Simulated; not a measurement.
# ScAl (Pm-3m): heat capacity C_V against temperature, fitted and tested on a withheld row

System: ScAl (Pm-3m), 1 Sc and 1 Al in the cell. Cell as run: a = 3.307, b = 3.307, c = 3.307 Å, angles 90.0, 90.0, 90.0°, 2 atoms. From the study “ScAl (Pm-3m): phonons and vibrational spectra”.

Method: DFT LDA, scalar-relativistic, plane waves, PAW. Settings shared by all rows: cutoff 420 eV, 12×12×12 k-mesh, 4×4×4 q-mesh, Methfessel-Paxton occupations, smearing width 0.15 eV. These are harmonic frequencies at zero temperature: anharmonic shifts, linewidths and thermal expansion are left out.

Harmonic thermodynamic functions per atom, from the density of states. Interpolated from a 4×4×4 q mesh.

Computed values, one withheld:

```tsv
temperature (K)	heat capacity C_V (J/mol-atom/K)
0	0.00
50	4.00
100	11.83
200	19.86
300	22.44
400	23.48
500	?
600	24.27
700	24.45
800	24.56
900	24.64
1000	24.70
```

What heat capacity C_V should the row at temperature = 500 K hold? Fit a suitable law to the other rows.

**Law.** At high temperature the harmonic heat capacity approaches 3R as C_V = 3R (1 − Θ²/20T² + b/T⁴), a parabola in 1/T², with Θ the second-moment Debye temperature. Only rows above 0.85 × 3R are used. In symbols, C_V = c0 + c1 w + c2 w², w = 10⁴/T², with heat capacity C_V in J/mol-atom/K.

**Fit.** Least squares on 7 rows gives c0 = 24.9411, c1 = -24.5548 and c2 = 18.4274.

```tsv
temperature (K)	w	computed	fit	computed − fit
300	0.11111	22.44	22.440	0.000
400	0.0625	23.48	23.478	0.002
600	0.027778	24.27	24.273	-0.003
700	0.020408	24.45	24.448	0.002
800	0.015625	24.56	24.562	-0.002
900	0.012346	24.64	24.641	-0.001
1000	0.01	24.70	24.697	0.003
```

The intercept, 24.94, stands against 3R = 24.94 J/(mol K). From the linear term, Θ = √(−20 × 10⁴ c1 / c0) = 444 K.

**Prediction.** At temperature = 500 K, w = 0.04, so the law predicts 23.988 J/mol-atom/K. The computed value is 23.99 J/mol-atom/K, within one unit of its last digit of the prediction. The row lies between fitted rows, so this is an interpolation. The miss is of the size of the rounding of the printed values.

Cost of the run (DFPT phonons, LDA, ScAl, 2 atoms, k-mesh 12×12×12, cutoff 420 eV, q-mesh 4×4×4): 3.8 min of wall time on 4 threads of Arm Neoverse N1, shared host.

[Logs are printed without paths, hosts, clocks, repeated set-up lines and the standing remarks that a program may print on its own settings, such as how far it seeks lower states.]

[Hosts, paths, dates, database ids (printed as entryN), source tags and the programs' standing remarks are cut or masked in the printed files.]
